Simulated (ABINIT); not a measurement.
**BAs (F-43m): G0W0 with and without spin-orbit coupling**

Is the spin-orbit change of the gap of BAs (F-43m) the same in DFT and in GW?

Method: PBE and many-body steps on it, plane waves, in ABINIT 10.8.3.

**Experimental background.**

- Gap 2.02 eV: indirect gap from square root of absorption coefficient, average of three samples; transmission and reflection spectroscopy; 300 K; bulk crystal (CVT-grown platelets about 10 um thick) (“Optical properties of cubic boron arsenide”, 2019, arxiv:1911.04914).

- Gap 4.12 eV: direct gap from square of absorption coefficient, average of two samples; spectroscopic ellipsometry; 300 K; bulk crystal (CVT-grown opaque bulk crystals) (“Optical properties of cubic boron arsenide”, 2019, arxiv:1911.04914).

- Gap 1.82 eV: indirect optical gap from absorption edge; UV-visible absorption; 300 K; bulk crystal (single crystal grown by chemical vapor transport) (“Basic Physical Properties of Cubic Boron Arsenide”, 2019, arxiv:1911.11281).

### 1. Starting point

The structure is cubic, space group F-43m (No. 216). Conventional cell: a = 4.777 Å, b = 4.777 Å, c = 4.777 Å, α = 90.00°, β = 90.00°, γ = 90.00°. Nearest to B lie 4 As at 2.07 Å. As has 4 B at 2.07 Å nearest. Farther neighbours are not listed.

The cell and positions come from the Crystallography Open Database and are kept as given unless a step says otherwise.

### 2. Empty states on the mesh, 4×4×4 mesh, 81 bands

This step: ABINIT 10.8.3; DFT, PBE, plane waves, norm-conserving pseudopotentials.

The sums over transitions need many empty states on a uniform mesh; this step solves for them.

Input file run.abi:

```
acell 3*1.0 Angstrom
rprim 
  -0.000000000000 2.388500000000 2.388500000000
  2.388500000000 -0.000000000000 2.388500000000
  2.388500000000 2.388500000000 -0.000000000000
ntypat 2
znucl 5 33
natom 2
typat 1 2
xred 
  0.000000000000 0.000000000000 0.000000000000
  0.250000000000 0.250000000000 0.250000000000
pp_dirpath "pseudos"
pseudos "B.upf, As.upf"
ecut 44
ngkpt 4 4 4
nshiftk 1
shiftk 0 0 0
kptopt 1
chksymbreak 0
irdden 1
istwfk *1
nband 81
prtvol 0
optdriver 6
gwr_task "HDIAGO"
paral_kgb 0
occopt 1
indata_prefix "in"
outdata_prefix "out"
tmpdata_prefix "tmp"
```

Command:

```bash
> OMP_NUM_THREADS=1 mpirun -n 4 abinit run.abi > log
```

Numbers of over 12 decimals in the logs are rounded to 6 here.

The program printed:

```text
.Version 10.8.3 of ABINIT. v10.8.2 released Aug 2026.

 Symmetries : space group F-4 3 m (#216); Bravais cF (face-center cubic)
[... echo of the input left out ...]
== DATASET  1 ==================================================================
-   mpi_nproc: 4, omp_nthreads: 1 (-1 if OMP is not activated)

--- !DatasetInfo
iteration_state: {dtset: 1, }
dimensions: {natom: 2, nkpt: 8, mband: 81, nsppol: 1, nspinor: 1, nspden: 1, mpw: 2637, }
cutoff_energies: {ecut:  44.0, pawecutdg:  -1.0, }
[...]
Indirect band gap semiconductor
 Fundamental gap:     1.453 (eV)
   VBM:     7.999 (eV) at k: [ 0.0000E+00,  0.0000E+00,  0.0000E+00]
   CBM:     9.452 (eV) at k: [ 5.0000E-01,  5.0000E-01,  0.0000E+00]
 Direct gap:         3.289 (eV) at k: [ 0.0000E+00,  0.0000E+00,  0.0000E+00]

== END DATASET(S) ==============================================================
================================================================================

 -outvars: echo values of variables after computation  --------
           etotal      0.0000000000E+00
            nband          81
             nkpt           8
          spgroup         216
 [... the other variables as echoed above ...]

 Calculation completed.
```

The job ended after 30 s (4 MPI ranks of Arm Neoverse V1, shared host; peak memory 1.6 GiB; 2 min of CPU time).

This step gave:

* gap: 1.453 eV
* k of the valence top: 0, 0, 0
* k of the conduction bottom: 0.5, 0.5, 0
* least direct gap: 3.289 eV
* k points computed: 8
* lowest point of the top converged band, above the valence top: 83.5497 eV

On this mesh the gap is 1.453 eV.

The density comes from a self-consistent run that is not shown.

### 3. Screening, 4×4×4 mesh, 73 bands, screening to 182.3 eV

The RPA dielectric matrix is built and inverted for each q.

This step: RPA screening on PBE, plane waves, norm-conserving pseudopotentials.

run.abi, as its differences from that of step 2:

```diff
@@ -20,10 +20,11 @@
 chksymbreak 0
-irdden 1
 istwfk *1
-nband 81
-prtvol 0
-optdriver 6
-gwr_task "HDIAGO"
-paral_kgb 0
 occopt 1
+irdwfk 1
+optdriver 3
+nband 73
+ecuteps 6.7
+inclvkb 0
+awtr 1
+symchi 1
 indata_prefix "in"
```

The program printed:

```text
.Version 10.8.3 of ABINIT. v10.8.2 released Aug 2026.

 Symmetries : space group F-4 3 m (#216); Bravais cF (face-center cubic)
[... echo of the input left out ...]
== DATASET  1 ==================================================================
-   mpi_nproc: 4, omp_nthreads: 1 (-1 if OMP is not activated)

--- !DatasetInfo
iteration_state: {dtset: 1, }
dimensions: {natom: 2, nkpt: 8, mband: 73, nsppol: 1, nspinor: 1, nspden: 1, mpw: 2637, }
cutoff_energies: {ecut:  44.0, pawecutdg:  -1.0, }
electrons: {nelect:   2.60000000E+01, charge:   0.00000000E+00, occopt:   1.00000000E+00, tsmear:   1.00000000E-02, }

 SCREENING: Calculation of the susceptibility and dielectric matrices

 Based on a program developped by R.W. Godby, V. Olevano, G. Onida, and L. Reining.
 Incorporated in ABINIT by V. Olevano, G.-M. Rignanese, and M. Torrent.
.Using double precision arithmetic ; gwpc =  8

[... cell and pseudopotentials left out ...]
--------------------------------------------------------------------------------

 ==== K-mesh for the wavefunctions ====
 Number of points in the irreducible wedge :     8
[... list of points left out ...]
 Together with 24 symmetry operations and time-reversal symmetry
 yields    64 points in the full Brillouin Zone.

 ==== Q-mesh for the screening function ====
 Number of points in the irreducible wedge :     8
[... list of points left out ...]
 Together with 24 symmetry operations and time-reversal symmetry
 yields    64 points in the full Brillouin Zone.

 setmesh: FFT mesh size selected  =    27x   27x   27
          total number of points  =        19683

 vcoul_init : cutoff-mode = AUXILIARY_FUNCTION
 q-points for optical limit:   1
     1)      0.000010    0.000020    0.000030

- screening: taking advantage of time-reversal symmetry
- Maximum band index for partially occupied states nbvw = 13
- Remaining bands to be divided among processors   nbcw = 60
- Number of bands treated by each node ~15

 Number of electrons calculated from density =   26.0000; Expected =   26.0000
 average of density, n =  0.141374
 r_s =    1.1908
 omega_plasma =   36.2695 [eV]

 calculating chi0 at frequencies [eV] :
  1    0.000000E+00    0.000000E+00
  2    0.000000E+00    3.626946E+01

--------------------------------------------------------------------------------
  q-point number  1        q = ( 0.000000, 0.000000, 0.000000) [r.l.u.]
--------------------------------------------------------------------------------
[... chi0 elements left out ...]
 For q-point:  0.000010 0.000020 0.000030
  dielectric constant =  17.1273
  dielectric constant without local fields =  18.7386

  Average fulfillment of the sum rule on Im[epsilon] for q-point    1 :     39.73  [%]
[... wings left out ...]
  q-point number  2        q = ( 0.250000, 0.000000, 0.000000) [r.l.u.]
--------------------------------------------------------------------------------
[... chi0 elements left out ...]
  Average fulfillment of the sum rule on Im[epsilon] for q-point    2 :     46.85  [%]

 [... 6 further q-points ...]
```

Elapsed: 15 s, on 4 MPI ranks; peak memory 0.57 GiB; 61 s of CPU time.

Numbers from this step:

| Property | Result |
| --- | --- |
| ε∞ with local fields, on this mesh, along the program's q direction | 17.13 |
| the same without local fields | 18.74 |
| plasma frequency | 36.27 eV |
| plane waves in the screening matrix | 169 |

Local fields lower ε∞ by 9 %. On a Γ-centred mesh this coarse the value itself is usually too large, while a short band sum pulls it down.

### 4. Scalar-relativistic

The self-energy is evaluated for the states that the input lists, and the levels follow from it, in one-shot runs by the linearised quasiparticle equation.

This step: G0W0 on PBE, plane waves, norm-conserving pseudopotentials.

run.abi, as its differences from that of step 3:

```diff
@@ -23,8 +23,19 @@
 irdwfk 1
-optdriver 3
+optdriver 4
 nband 73
+gwcalctyp 0
+ecutsigx 44
+symsigma 1
+nkptgw 3
+kptgw 
+  0.0000000000 0.0000000000 0.0000000000
+  0.5000000000 0.5000000000 0.0000000000
+  0.5000000000 0.0000000000 0.0000000000
+bdgw 
+  11 16
+  12 15
+  12 16
 ecuteps 6.7
-inclvkb 0
-awtr 1
-symchi 1
+irdscr 1
+ppmodel 1
 indata_prefix "in"
```

The program printed:

```text
.Version 10.8.3 of ABINIT. v10.8.2 released Aug 2026.

 Symmetries : space group F-4 3 m (#216); Bravais cF (face-center cubic)
[... echo of the input left out ...]
== DATASET  1 ==================================================================
-   mpi_nproc: 4, omp_nthreads: 1 (-1 if OMP is not activated)

--- !DatasetInfo
iteration_state: {dtset: 1, }
dimensions: {natom: 2, nkpt: 8, mband: 73, nsppol: 1, nspinor: 1, nspden: 1, mpw: 2637, }
cutoff_energies: {ecut:  44.0, pawecutdg:  -1.0, }
electrons: {nelect:   2.60000000E+01, charge:   0.00000000E+00, occopt:   1.00000000E+00, tsmear:   1.00000000E-02, }

 SIGMA: Calculation of the GW corrections

 Based on a program developped by R.W. Godby, V. Olevano, G. Onida, and L. Reining.
 Incorporated in ABINIT by V. Olevano, G.-M. Rignanese, and M. Torrent.
.Using double precision arithmetic ; gwpc =  8

[... cell and pseudopotentials left out ...]
--------------------------------------------------------------------------------

 ==== K-mesh for the wavefunctions ====
 Number of points in the irreducible wedge :     8
[... list of points left out ...]
 Together with 24 symmetry operations and time-reversal symmetry
 yields    64 points in the full Brillouin Zone.

 ==== Q-mesh for screening function ====
 Number of points in the irreducible wedge :     8
[... list of points left out ...]
 Together with 24 symmetry operations and time-reversal symmetry
 yields    64 points in the full Brillouin Zone.

 vcoul_init : cutoff-mode = AUXILIARY_FUNCTION
 q-points for optical limit:   1
     1)      0.000010    0.000020    0.000030
 setmesh: FFT mesh size selected  =    40x   40x   40
          total number of points  =        64000

 Number of electrons calculated from density =   26.0000; Expected =   26.0000
 average of density, n =  0.141374
 r_s =    1.1908
 omega_plasma =   36.2695 [eV]

 === KS Band Gaps ===
  >>>> For spin  1
   Minimum direct gap =   3.2894 [eV], located at k-point      :   0.0000  0.0000  0.0000
   Fundamental gap    =   1.4532 [eV], Top of valence bands at :   0.0000  0.0000  0.0000
                                       Bottom of conduction at :   0.5000  0.5000  0.0000
 SIGMA fundamental parameters:
 PLASMON POLE MODEL  1
 number of plane-waves for SigmaX                 2637
 number of plane-waves for SigmaC and W            169
 number of plane-waves for wavefunctions          2637
 number of bands                                    73
 number of independent spin polarizations            1
 number of spinorial components                      1
 number of k-points in IBZ                           8
 number of q-points in IBZ                           8
 number of symmetry operations                      24
 number of k-points in BZ                           64
 number of q-points in BZ                           64
 number of frequencies for dSigma/dE                 9
 frequency step for dSigma/dE [eV]                0.25
 number of omega for Sigma on real axis              0
 max omega for Sigma on real axis  [eV]           0.00
 zcut for avoiding poles [eV]                     0.10

 EPSILON^-1 parameters (SCR file):
 dimension of the eps^-1 matrix on file            169
 dimension of the eps^-1 matrix used               169
 number of plane-waves for wavefunctions          2637
 number of bands                                    73
 number of q-points in IBZ                           8
 number of frequencies                               2
 number of real frequencies                          1
 number of imag frequencies                          1

 matrix elements of self-energy operator (all in [eV])

 Perturbative Calculation

--- !SelfEnergy_ee
iteration_state: {dtset: 1, }
kpoint     : [   0.000,    0.000,    0.000, ]
spin       : 1
KS_gap     :    3.289
QP_gap     :    4.078
Delta_QP_KS:    0.789
data: !SigmaeeData |
     Band     E0 <VxcDFT>   SigX SigC(E0)      Z dSigC/dE  Sig(E)    E-E0       E
       11   7.999 -14.202 -15.766   1.132   0.811  -0.233 -14.553  -0.351   7.648
       12   7.999 -14.202 -15.766   1.132   0.811  -0.233 -14.553  -0.351   7.648
       13   7.999 -14.202 -15.766   1.132   0.811  -0.233 -14.553  -0.351   7.648
       14  11.288 -13.050  -8.192  -4.320   0.814  -0.229 -12.612   0.438  11.726
       15  11.288 -13.050  -8.192  -4.320   0.814  -0.229 -12.612   0.438  11.726
       16  11.288 -13.050  -8.192  -4.320   0.814  -0.229 -12.612   0.438  11.726

--- !SelfEnergy_ee
iteration_state: {dtset: 1, }
kpoint     : [   0.500,    0.500,    0.000, ]
spin       : 1
KS_gap     :    5.527
QP_gap     :    6.223
Delta_QP_KS:    0.696
data: !SigmaeeData |
     Band     E0 <VxcDFT>   SigX SigC(E0)      Z dSigC/dE  Sig(E)    E-E0       E
[...]
--- !SelfEnergy_ee
iteration_state: {dtset: 1, }
kpoint     : [   0.500,    0.000,    0.000, ]
spin       : 1
KS_gap     :    4.519
QP_gap     :    5.250
Delta_QP_KS:    0.731
data: !SigmaeeData |
     Band     E0 <VxcDFT>   SigX SigC(E0)      Z dSigC/dE  Sig(E)    E-E0       E
[...]
14  10.699 -13.435  -8.542  -4.571   0.810  -0.235 -13.174   0.260  10.960
       15  12.807 -12.407  -7.079  -4.788   0.813  -0.230 -11.968   0.439  13.246
       16  12.807 -12.407  -7.079  -4.788   0.813  -0.230 -11.968   0.439  13.246

== END DATASET(S) ==============================================================
================================================================================

 -outvars: echo values of variables after computation  --------
           etotal      0.0000000000E+00
            nband          73
             nkpt           8
          spgroup         216
 [... the other variables as echoed above ...]

 Calculation completed.
```

Run time: 7.9 s. Hardware: 4 MPI ranks; peak memory 0.59 GiB; 31 s of CPU time.

This step gave:

```yaml
g0w0_gap_on_the_points_computed: 1.880 eV
starting_gap_on_the_mesh: 1.453 eV
k_of_the_valence_top: 0, 0, 0
k_of_the_conduction_bottom: 0.5, 0.5, 0
z_at_the_valence_top: 0.811
z_at_the_conduction_bottom: 0.821
least_direct_g0w0_gap_on_the_computed_points: 4.078 eV
```

The gap on the mesh goes from 1.45 eV to 1.88 eV, a correction of +0.43 eV.

### 5. Empty states on the mesh, 4×4×4 mesh, 160 bands

This step: DFT, PBE with spin-orbit coupling, plane waves, norm-conserving pseudopotentials.

Input file run.abi:

```
acell 3*1.0 Angstrom
rprim 
  -0.000000000000 2.388500000000 2.388500000000
  2.388500000000 -0.000000000000 2.388500000000
  2.388500000000 2.388500000000 -0.000000000000
ntypat 2
znucl 5 33
natom 2
typat 1 2
xred 
  0.000000000000 0.000000000000 0.000000000000
  0.250000000000 0.250000000000 0.250000000000
pp_dirpath "pseudos"
pseudos "B.upf, As.upf"
ecut 44
nspinor 2
ngkpt 4 4 4
nshiftk 1
shiftk 0 0 0
kptopt 1
chksymbreak 0
iscf -2
irdden 1
istwfk *1
nband 160
nbdbuf 14
tolwfr 1e-09
nstep 60
prtvol 0
indata_prefix "in"
outdata_prefix "out"
tmpdata_prefix "tmp"
```

The program printed:

```text
.Version 10.8.3 of ABINIT. v10.8.2 released Aug 2026.

 Symmetries : space group F-4 3 m (#216); Bravais cF (face-center cubic)
[... echo of the input left out ...]
== DATASET  1 ==================================================================
-   mpi_nproc: 4, omp_nthreads: 1 (-1 if OMP is not activated)

--- !DatasetInfo
iteration_state: {dtset: 1, }
dimensions: {natom: 2, nkpt: 8, mband: 160, nsppol: 1, nspinor: 2, nspden: 1, mpw: 2637, }
cutoff_energies: {ecut:  44.0, pawecutdg:  -1.0, }
[...]
3.63526    3.63526    3.74306    3.74306    3.80484    3.80484    3.80520    3.80520
   3.80520    3.80520    3.87814    3.87814    3.87814    3.87814    3.87814    3.87815
 prteigrs : prtvol=0 or 1, do not print more k-points.

== END DATASET(S) ==============================================================
================================================================================

 -outvars: echo values of variables after computation  --------
            nband         160
             nkpt           8
          spgroup         216
 [... the other variables as echoed above ...]

 Calculation completed.
```

Wall time 68 s (4 MPI ranks); peak memory 0.39 GiB; 4.6 min of CPU time.

Numbers from this step:

```yaml
gap: 1.385 eV
k_of_the_valence_top: 0, 0, 0
k_of_the_conduction_bottom: 0.5, 0.5, 0
least_direct_gap: 3.082 eV
k_points_computed: 8
lowest_point_of_the_top_converged_band_above_the_valence_top: 83.4788 eV
```

On this mesh the gap is 1.385 eV.

The density comes from a self-consistent run that is not shown, made with spin-orbit coupling and fully relativistic files.

### 6. Screening, 4×4×4 mesh, 146 bands, screening to 182.3 eV

This step: RPA screening on PBE with spin-orbit coupling, plane waves, norm-conserving pseudopotentials.

run.abi, as its differences from that of step 5:

```diff
@@ -21,10 +21,11 @@
 chksymbreak 0
-iscf -2
-irdden 1
 istwfk *1
-nband 160
-nbdbuf 14
-tolwfr 1e-09
-nstep 60
-prtvol 0
+occopt 1
+irdwfk 1
+optdriver 3
+nband 146
+ecuteps 6.7
+inclvkb 0
+awtr 1
+symchi 1
 indata_prefix "in"
```

The program printed:

```text
.Version 10.8.3 of ABINIT. v10.8.2 released Aug 2026.

 Symmetries : space group F-4 3 m (#216); Bravais cF (face-center cubic)
[... echo of the input left out ...]
== DATASET  1 ==================================================================
-   mpi_nproc: 4, omp_nthreads: 1 (-1 if OMP is not activated)

--- !DatasetInfo
iteration_state: {dtset: 1, }
dimensions: {natom: 2, nkpt: 8, mband: 146, nsppol: 1, nspinor: 2, nspden: 1, mpw: 2637, }
cutoff_energies: {ecut:  44.0, pawecutdg:  -1.0, }
electrons: {nelect:   2.60000000E+01, charge:   0.00000000E+00, occopt:   1.00000000E+00, tsmear:   1.00000000E-02, }

 SCREENING: Calculation of the susceptibility and dielectric matrices

 Based on a program developped by R.W. Godby, V. Olevano, G. Onida, and L. Reining.
 Incorporated in ABINIT by V. Olevano, G.-M. Rignanese, and M. Torrent.
.Using double precision arithmetic ; gwpc =  8

[... cell and pseudopotentials left out ...]
--------------------------------------------------------------------------------

 ==== K-mesh for the wavefunctions ====
 Number of points in the irreducible wedge :     8
[... list of points left out ...]
 Together with 24 symmetry operations and time-reversal symmetry
 yields    64 points in the full Brillouin Zone.

 ==== Q-mesh for the screening function ====
 Number of points in the irreducible wedge :     8
[... list of points left out ...]
 Together with 24 symmetry operations and time-reversal symmetry
 yields    64 points in the full Brillouin Zone.

 setmesh: FFT mesh size selected  =    27x   27x   27
          total number of points  =        19683

 vcoul_init : cutoff-mode = AUXILIARY_FUNCTION
 q-points for optical limit:   1
     1)      0.000010    0.000020    0.000030

- screening: taking advantage of time-reversal symmetry
- Maximum band index for partially occupied states nbvw = 26
- Remaining bands to be divided among processors   nbcw = 120
- Number of bands treated by each node ~30

 Number of electrons calculated from density =   26.0000; Expected =   26.0000
 average of density, n =  0.141374
 r_s =    1.1908
 omega_plasma =   36.2695 [eV]

 calculating chi0 at frequencies [eV] :
  1    0.000000E+00    0.000000E+00
  2    0.000000E+00    3.626946E+01

--------------------------------------------------------------------------------
  q-point number  1        q = ( 0.000000, 0.000000, 0.000000) [r.l.u.]
--------------------------------------------------------------------------------
[... chi0 elements left out ...]
 For q-point:  0.000010 0.000020 0.000030
  dielectric constant =  17.1453
  dielectric constant without local fields =  18.7574

  Average fulfillment of the sum rule on Im[epsilon] for q-point    1 :     39.74  [%]
[... wings left out ...]
  q-point number  2        q = ( 0.250000, 0.000000, 0.000000) [r.l.u.]
--------------------------------------------------------------------------------
[... chi0 elements left out ...]
  Average fulfillment of the sum rule on Im[epsilon] for q-point    2 :     46.91  [%]

 [... 6 further q-points ...]
```

Wall time 2.1 min (4 MPI ranks); peak memory 1.5 GiB; 8.4 min of CPU time.

Numbers from this step:

* ε∞ with local fields, on this mesh, along the program's q direction: 17.15
* the same without local fields: 18.76
* plasma frequency: 36.27 eV
* plane waves in the screening matrix: 169

[end of part 1 of 2]

[Paths, hosts, dates, memory and timing lines, banners, echoed tables and standing remarks are left out of the program output.]

[Logs are printed without paths, hosts, clocks, repeated set-up lines and the standing remarks that a program may print on its own settings, such as how far it seeks lower states.]

[Runs of the session that timed out or met a known fault of the program may be left out.]

[Hosts, paths, dates, database ids (printed as entryN), source tags and the programs' standing remarks are cut or masked in the printed files.]

[G0W0 gaps are taken among the corrected bands and points alone; a level outside them can change the order at an edge.]

[Where the unnamed code stands beside ABINIT at settings called matched, ABINIT's density can come from a denser mesh and the files from another edition; pairs whose starting gaps differed by over 0.03 eV were left out, so agreement reads better than it is.]
